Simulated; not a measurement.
**H_F in LiF (Fm-3m), charge 0**

Wanted: the geometry of H_F at charge 0 in LiF (Fm-3m), and the states that it brings. We take a cell of 54 host atoms with 1 F taken out and 1 H put in.

Method: plane-wave PAW DFT, PBEsol; relaxation and single points of a defect supercell.

### 1. Starting point

The cell holds 54 atoms: 27 Li, 26 F and 1 H. Cell: a = 8.499 Å, b = 8.499 Å, c = 8.499 Å, α = 60.0°, β = 60.0°, γ = 60.0°. It derives from LiF (space group Fm-3m). Nearest the centre at fractional (0.500, 0.500, 0.500): H28 at 0.00 Å, Li47 at 2.00 Å, Li45 at 2.00 Å, Li51 at 2.00 Å, Li35 at 2.00 Å, Li33 at 2.00 Å, Li29 at 2.00 Å, F44 at 2.83 Å.

Coordinates:

```xyz
54
Lattice="0.0000 6.0099 6.0099 6.0099 0.0000 6.0099 6.0099 6.0099 0.0000" Properties=species:S:1:pos:R:3 pbc="T T T"
Li    0.0000    0.0000    0.0000
F     2.0033    2.0033    2.0033
Li    2.0033    2.0033    0.0000
F     4.0066    4.0066    2.0033
Li    4.0066    4.0066    0.0000
F     6.0099    6.0099    2.0033
Li    2.0033    0.0000    2.0033
F     4.0066    2.0033    4.0066
Li    4.0066    2.0033    2.0033
F     6.0099    4.0066    4.0066
Li    6.0099    4.0066    2.0033
F     8.0132    6.0099    4.0066
Li    4.0066    0.0000    4.0066
F     6.0099    2.0033    6.0099
Li    6.0099    2.0033    4.0066
F     8.0132    4.0066    6.0099
Li    8.0132    4.0066    4.0066
F    10.0165    6.0099    6.0099
Li    0.0000    2.0033    2.0033
F     2.0033    4.0066    4.0066
Li    2.0033    4.0066    2.0033
F     4.0066    6.0099    4.0066
Li    4.0066    6.0099    2.0033
F     6.0099    8.0132    4.0066
Li    2.0033    2.0033    4.0066
F     4.0066    4.0066    6.0099
Li    4.0066    4.0066    4.0066
H     6.0099    6.0099    6.0099
Li    6.0099    6.0099    4.0066
F     8.0132    8.0132    6.0099
Li    4.0066    2.0033    6.0099
F     6.0099    4.0066    8.0132
Li    6.0099    4.0066    6.0099
F     8.0132    6.0099    8.0132
Li    8.0132    6.0099    6.0099
F    10.0165    8.0132    8.0132
Li    0.0000    4.0066    4.0066
F     2.0033    6.0099    6.0099
Li    2.0033    6.0099    4.0066
F     4.0066    8.0132    6.0099
Li    4.0066    8.0132    4.0066
F     6.0099   10.0165    6.0099
Li    2.0033    4.0066    6.0099
F     4.0066    6.0099    8.0132
Li    4.0066    6.0099    6.0099
F     6.0099    8.0132    8.0132
Li    6.0099    8.0132    6.0099
F     8.0132   10.0165    8.0132
Li    4.0066    4.0066    8.0132
F     6.0099    6.0099   10.0165
Li    6.0099    6.0099    8.0132
F     8.0132    8.0132   10.0165
Li    8.0132    8.0132    8.0132
F    10.0165   10.0165   10.0165
```

The host's dielectric constants go in as inputs: 2.09 for the electrons alone, 9.46 with the ions, from a response run on this crystal (DFPT, PBEsol) at that run's own cell.

The cell's shortest repeat is 8.5 Å.

### 2. Relaxation, PBEsol

Each atom starts 0.05 Å or so off its site in a random direction: a symmetric start keeps its symmetry, and would miss off-centre moves and Jahn–Teller distortions. Forces are taken at one point at (¼, ¼, ¼).

Input file q0.relax/input.yaml:

```yaml
crystal:
  lattice:
    - [0.0, 2.00329385, 2.00329385]
    - [2.00329385, 0.0, 2.00329385]
    - [2.00329385, 2.00329385, 0.0]
  atoms:
    - { symbol: Li, position: [0.0, 0.0, 0.0] }
    - { symbol: F, position: [0.5, 0.5, 0.5] }
  supercell: [3, 3, 3]
  defects: [{ substitution: { at: 27, symbol: H } }]
basis:
  ecutwfc: 420
  xc_grid: 2
hamiltonian:
  xc: pbesol
  pseudopotentials: { kind: paw, paw: { folder: soft_1 }, xc_functional: pbe }
kpoints:
  mp_grid: { grid: [1, 1, 1], shift: [0.25, 0.25, 0.25] }
scf:
  occupations: { method: fixed }
  max_iter: 100
output:
  forces: true
  charged_corrections: { epsilon: 2.09, static_epsilon: 9.46 }
relax:
  f_tol: 0.02
  max_steps: 80
  random_displacement: { amplitude: 0.05, seed: 3659 }
checkpoint:
  write: "../q0.relax.run"
  compress: false
  write_wavefunctions: true
  write_every: 100000
```

Started as:

```
dft run input.yaml --threads 4 --pin off --max-ram 7536MiB --backend cpu --events-out ev --progress --plain --runs-dir out
```

Numbers of over 12 decimals in the logs are rounded to 6 here.

The log of the run:

```text
[... repeated set-up lines and file paths are left out, and long positions are rounded to six places ...]
Engine: dft, aarch64-unknown-linux-gnu
Pseudopotentials: kind: paw
Pseudopotential: Li, paw, valence charge 3, recommended cutoff 420 eV (normal), soft_1/Li.paw
Pseudopotential: F, paw, valence charge 7, recommended cutoff 420 eV (normal), soft_1/F.paw
Pseudopotential: H, paw, valence charge 1, recommended cutoff 420 eV (normal), soft_1/H.paw
Functional definition: PBEsol
  exchange = pbesol_x
  correlation = pbesol_c
Crystal: 54 atoms, lattice volume = 434.138 Å³
Basis set: ecut = 420 eV, 8441 PW (Γ), exchange–correlation on 120×120×120 points (8 copies of the dense FFT grid, shifted against one another)
Bands: 186, of which v1, the nominal top of the filled ones, is band 132 counted from 1 (131 counted from 0)
Symmetry: 1 space group operations
k-points: 1
Non-local potential: Li, projectors of the file, l = 0: 3, l = 1: 2, l = 2: 1
Non-local potential: F, projectors of the file, l = 0: 2, l = 1: 2, l = 2: 1
Non-local potential: H, projectors of the file, l = 0: 2, l = 1: 1
PAW form: soft (Blöchl's): semilocal exchange-correlation on the pseudo side does not see the compensation charge
PAW frozen core: F, regenerated for the run's functional, and the local potential with it (the file was generated under x = pbe(κ = 0.804, μ = 0.219515), c = pbe(β = 0.066725))
PAW one-centre angular grid: Li, 110 points (default); XC on 64 Gauss nodes
PAW one-centre angular grid: F, 110 points (default); XC on 64 Gauss nodes
PAW one-centre angular grid: H, 110 points (default); XC on 64 Gauss nodes
Initial density: superposition of atomic densities (chi_scale 0.1, normalization cell, long waves kept (reshape's long-wave potential 0.36 eV rms))
Initial wavefunctions: pseudopotential atomic-orbital guess
Functional: x = pbesol(κ = 0.804, μ = 0.123457), c = pbesol(β = 0.046)
SCF iter   1: F=—  HF=-26389.381690 eV  |F-HF|=—  |Δ(HF+E_count)|=         —  Δρ=6.90e-2  dr2=1.46e1  ethr=3.10e-3  ⟨swp⟩=4.0  Hψ=615  notcnv=0  defer=50
preconditioner: auto → Resta (q_TF=auto, 2.511 Å⁻¹)  ε∞=2.8  [insulator: Δε(μ)=7.714 eV  Ē_g=19.321 eV  n_scr=112 (ndim 8)  ℏωp=25.8 eV  f_vac=0.000  ε∞_Penn≈2.8]
SCF iter   2: F=—  HF=-26389.103869 eV  |F-HF|=—  |Δ(HF+E_count)|=   2.78e-1  Δρ=3.54e-2  dr2=3.68e0  ethr=3.10e-3  ⟨swp⟩=2.0  Hψ=252  notcnv=0  defer=50
SCF iter   3: F=—  HF=-26389.489738 eV  |F-HF|=—  |Δ(HF+E_count)|=   3.86e-1  Δρ=1.40e-2  dr2=6.33e-1  ethr=1.39e-3  ⟨swp⟩=3.0  Hψ=308  notcnv=0  defer=50
SCF iter   4: F=—  HF=-26389.449493 eV  |F-HF|=—  |Δ(HF+E_count)|=   4.02e-2  Δρ=2.67e-3  dr2=1.89e-2  ethr=2.40e-4  ⟨swp⟩=2.0  Hψ=241  notcnv=0  defer=52
SCF iter   5: F=—  HF=-26389.462513 eV  |F-HF|=—  |Δ(HF+E_count)|=   1.30e-2  Δρ=8.63e-4  dr2=1.83e-3  ethr=7.18e-6  ⟨swp⟩=2.0  Hψ=274  notcnv=0  defer=52
SCF iter   6: F=—  HF=-26389.462504 eV  |F-HF|=—  |Δ(HF+E_count)|=   9.02e-6  Δρ=2.56e-4  dr2=1.81e-4  ethr=6.94e-7  ⟨swp⟩=2.0  Hψ=246  notcnv=0  defer=52
SCF iter   7: F=—  HF=-26389.462514 eV  |F-HF|=—  |Δ(HF+E_count)|=   9.61e-6  Δρ=4.65e-5  dr2=1.01e-5  ethr=6.86e-8  ⟨swp⟩=2.0  Hψ=224  notcnv=0  defer=52
SCF iter   8: F=-26389.462519 eV  HF=-26389.462519 eV  |F-HF|=2.22e-7  |Δ(HF+E_count)|=   5.27e-6  Δρ=1.51e-5  dr2=8.04e-7  ethr=3.79e-9  ⟨swp⟩=3.0  Hψ=451  notcnv=0
SCF 1 converged in 8 iterations: F = -26389.462519 eV  dr2 = 8.04e-7
  greatest PAW one-centre occupation: 1.000 electrons in one spin orbital (limit 2), on the Li atom at site 40 (counted from 0), in its partial waves of l = 0
relax step   1: F+E_penalty+E_count = -26389.46251870 eV  Δ(F+E_penalty+E_count) = +0.000e0 eV  max|allowed force component| = 3.828e-1 eV/Å  Δτ_max = 0.0000 Å  (8 SCF iters, dr2 threshold 1.00e-5 eV, accepted)
[... the SCF cycles and remarks between the steps are left out from here to the last step ...]
relax step   2: F+E_penalty+E_count = -26389.61774637 eV  Δ(F+E_penalty+E_count) = -1.552e-1 eV  max|allowed force component| = 2.384e-1 eV/Å  Δτ_max = 0.0879 Å  (5 SCF iters, dr2 threshold 9.16e-6 eV, accepted)
relax step   3: F+E_penalty+E_count = -26389.75383449 eV  Δ(F+E_penalty+E_count) = -1.361e-1 eV  max|allowed force component| = 1.076e-2 eV/Å  Δτ_max = 0.0537 Å  (6 SCF iters, dr2 threshold 3.55e-6 eV, accepted)
iter 1 solved again at ethr=5.84e-10 eV; its pass at ethr=3.10e-3 eV (dr2=1.54e-6 eV) is discarded
SCF iter   1: F=—  HF=-26389.754287 eV  |F-HF|=—  |Δ(HF+E_count)|=         —  Δρ=2.60e-5  dr2=1.54e-6  ethr=5.84e-10  ⟨swp⟩=1.0  Hψ=456  notcnv=0  defer=45
SCF iter   2: F=—  HF=-26389.753835 eV  |F-HF|=—  |Δ(HF+E_count)|=   4.52e-4  Δρ=4.89e-6  dr2=7.34e-8  ethr=3.79e-11  ⟨swp⟩=2.0  Hψ=595  notcnv=0
SCF iter   3: F=-26389.753835 eV  HF=-26389.753835 eV  |F-HF|=2.23e-8  |Δ(HF+E_count)|=   2.71e-8  Δρ=2.60e-6  dr2=2.53e-8  ethr=2.78e-11  ⟨swp⟩=2.0  Hψ=470  notcnv=0
SCF 4 converged in 3 iterations: F = -26389.753835 eV  dr2 = 2.53e-8
relax step   4: F+E_penalty+E_count = -26389.75383536 eV  Δ(F+E_penalty+E_count) = -8.681e-7 eV  max|allowed force component| = 1.076e-2 eV/Å  Δτ_max = 0.0000 Å  (3 SCF iters, accepted)
NSCF: frozen V_eff on 1 k-points
the band table was solved once a step of the walk had ended and its energy, with any forces and stress, was formed, with the checks that follow a solve (892 applications of the Hamiltonian). They found nothing against the state; [...]
SCF converged after 3 iterations
Free energy (F): -26389.753835 eV
Harris-Foulkes:  -26389.753835 eV  (|F-HF|=2.23e-8)
Internal energy: -26389.753835 eV  (E = F + TS)
E sigma→0 (E₀):  -26389.753835 eV
Fermi energy:    2.982190 eV
--- Per-component energies (eV) ---
  E_band       = -3136.678354
  E_kinetic    = 5637.981717
  E_local      = -17341.259244  (includes V_loc(G=0)·N_el)
  E_nonlocal   = 1753.176343
  E_hartree    = 6030.807261
  E_xc         = -2250.069939
  E_vxc        = -2906.962914  (∫ρ·V_xc dr)
  E_paw        = -5766.974596  (= ΣΔE_a)
  E_vpaw       = -2341.254364  (= ΣTr[D̂ρ^β])
  E_aug_tail   = 0.024952  (compensation charges beyond the density's cutoff)
  E_ewald      = -14454.543839
  E_core_change = 1.103509  (= ΣΔE_core)
  E_smearing   = -0.000000  (= −TS)
  E_closure    = -0.000000  (closes the sum)
  Σ components = -26389.753835   (vs F -26389.753835, Δ=0.00e0)
--- Forces (eV/Å), atoms counted from 1 ---
  atom   1  Li     0.00096528     0.00191880    -0.00224923
  atom   2  F      0.00360322     0.00038302    -0.00069200
  [... 7 atoms left out ...]
  atom  10  F      0.00271469     0.00857783     0.00374237
  [... 13 atoms left out ...]
  atom  24  F      0.00123569    -0.00763700     0.00335043
  [... 1 atom left out ...]
  atom  26  F      0.00684466     0.00321292    -0.00356529
  [... 1 atom left out ...]
  atom  28  H     -0.00302479     0.00143376     0.00079603
  atom  29  Li    -0.00536301    -0.00739304    -0.00433934
  [... 3 atoms left out ...]
  atom  33  Li    -0.00346753    -0.00453178     0.00182929
  [... 1 atom left out ...]
  atom  35  Li     0.00477412     0.00300950     0.00673360
  [... 9 atoms left out ...]
  atom  45  Li    -0.00783676    -0.00164742    -0.00773996
  [... 1 atom left out ...]
  atom  47  Li     0.00116628     0.01074716     0.00446781
  [... 3 atoms left out ...]
  atom  51  Li     0.00180729     0.00396209     0.01075598
  [... 3 atoms left out ...]
  max |Σ_I F_I| component: 2.74e-5 eV/Å
--- Band table (eV) ---
  k-point 0: bands = ["-39.3259", "-39.2973", "-39.2864", "-39.2850", [... 178 left out ...] "18.2747", "18.2757", "18.6553", "19.0193"]
--- Relaxed structure (4 steps of the walk, 4 accepted, 0 SCFs on fresh bases) ---
  F+E_penalty+E_count = -26389.75383536 eV   max|allowed force component| = 1.076e-2 eV/Å
  atoms:
    - { symbol: Li, position: [0.000812, 6.975026689822058e-5, -0.000855] }
    - { symbol: F, position: [0.167549, 0.166509, 0.165883] }
    [... 7 atoms left out ...]
    - { symbol: F, position: [0.167357, 0.499961, 0.499158] }
    [... 13 atoms left out ...]
    - { symbol: F, position: [0.500876, 0.166426, 0.832909] }
    [... 1 atom left out ...]
    - { symbol: F, position: [0.500970, 0.499921, 0.165741] }
    [... 1 atom left out ...]
    - { symbol: H, position: [0.500620, 0.500059, 0.499460] }
    - { symbol: Li, position: [0.333451, 0.332303, 0.666950] }
    [... 3 atoms left out ...]
    - { symbol: Li, position: [0.333166, 0.667260, 0.331983] }
    [... 1 atom left out ...]
    - { symbol: Li, position: [0.333219, 0.667358, 0.667030] }
    [... 9 atoms left out ...]
    - { symbol: Li, position: [0.668312, 0.332682, 0.331774] }
    [... 1 atom left out ...]
    - { symbol: Li, position: [0.668121, 0.332718, 0.666734] }
    [... 3 atoms left out ...]
    - { symbol: Li, position: [0.668071, 0.667341, 0.332134] }
    [... 3 atoms left out ...]
```

Run time: 13 s. Hardware: 4 threads of Arm Neoverse V1, shared host; peak memory 0.78 GiB; 49 s of CPU time.

The steps of the relaxation:

| step | energy less that of the first step (eV) | largest force component (eV/Å) |
| --- | --- | --- |
| 1 | 0.0000 | 0.3828 |
| 2 | -0.1552 | 0.2384 |
| 3 | -0.2913 | 0.0108 |
| 4 | -0.2913 | 0.0108 |

The atoms that moved most (Å, from the sites as typed, ahead of the random displacement, the mean shift of all atoms taken out):

| atom | dx | dy | dz | length |
| --- | --- | --- | --- | --- |
| Li35 | 0.011 | 0.000 | -0.001 | 0.011 |
| Li33 | 0.000 | -0.010 | -0.002 | 0.010 |
| Li29 | 0.000 | 0.001 | -0.010 | 0.010 |
| Li45 | -0.009 | -0.001 | 0.001 | 0.009 |
| Li47 | 0.001 | 0.008 | 0.000 | 0.008 |
| Li51 | 0.001 | 0.000 | 0.008 | 0.008 |

The largest force component ends at 0.0108 eV/Å, within the tolerance of 0.02 eV/Å. The energy fell by 0.29 eV, counted from the randomly displaced start.

Neighbours of H28 at the end:

| atom | distance (Å) |
| --- | --- |
| Li51 | 2.012 |
| Li47 | 2.012 |
| Li35 | 2.013 |
| Li29 | 2.013 |
| Li33 | 2.013 |
| Li45 | 2.014 |
| F12 | 2.834 |
| F16 | 2.834 |
| F10 | 2.834 |
| F32 | 2.834 |
| F30 | 2.834 |
| F34 | 2.835 |
| F24 | 2.835 |
| F22 | 2.835 |
| F26 | 2.835 |
| F46 | 2.836 |

(Continued in part 2 of 2.)

[Logs are printed without paths, hosts, clocks, repeated set-up lines and the standing remarks that a program may print on its own settings, such as how far it seeks lower states.]

[Hosts, paths, dates, database ids (printed as entryN), source tags and the programs' standing remarks are cut or masked in the printed files.]

[A defect's name tells the site on which it was built; relaxed atoms can leave that site.]

[For some hosts the program warned that the k-mesh of the response run may be too coarse for force constants and the static dielectric constant; such warnings are not shown here.]
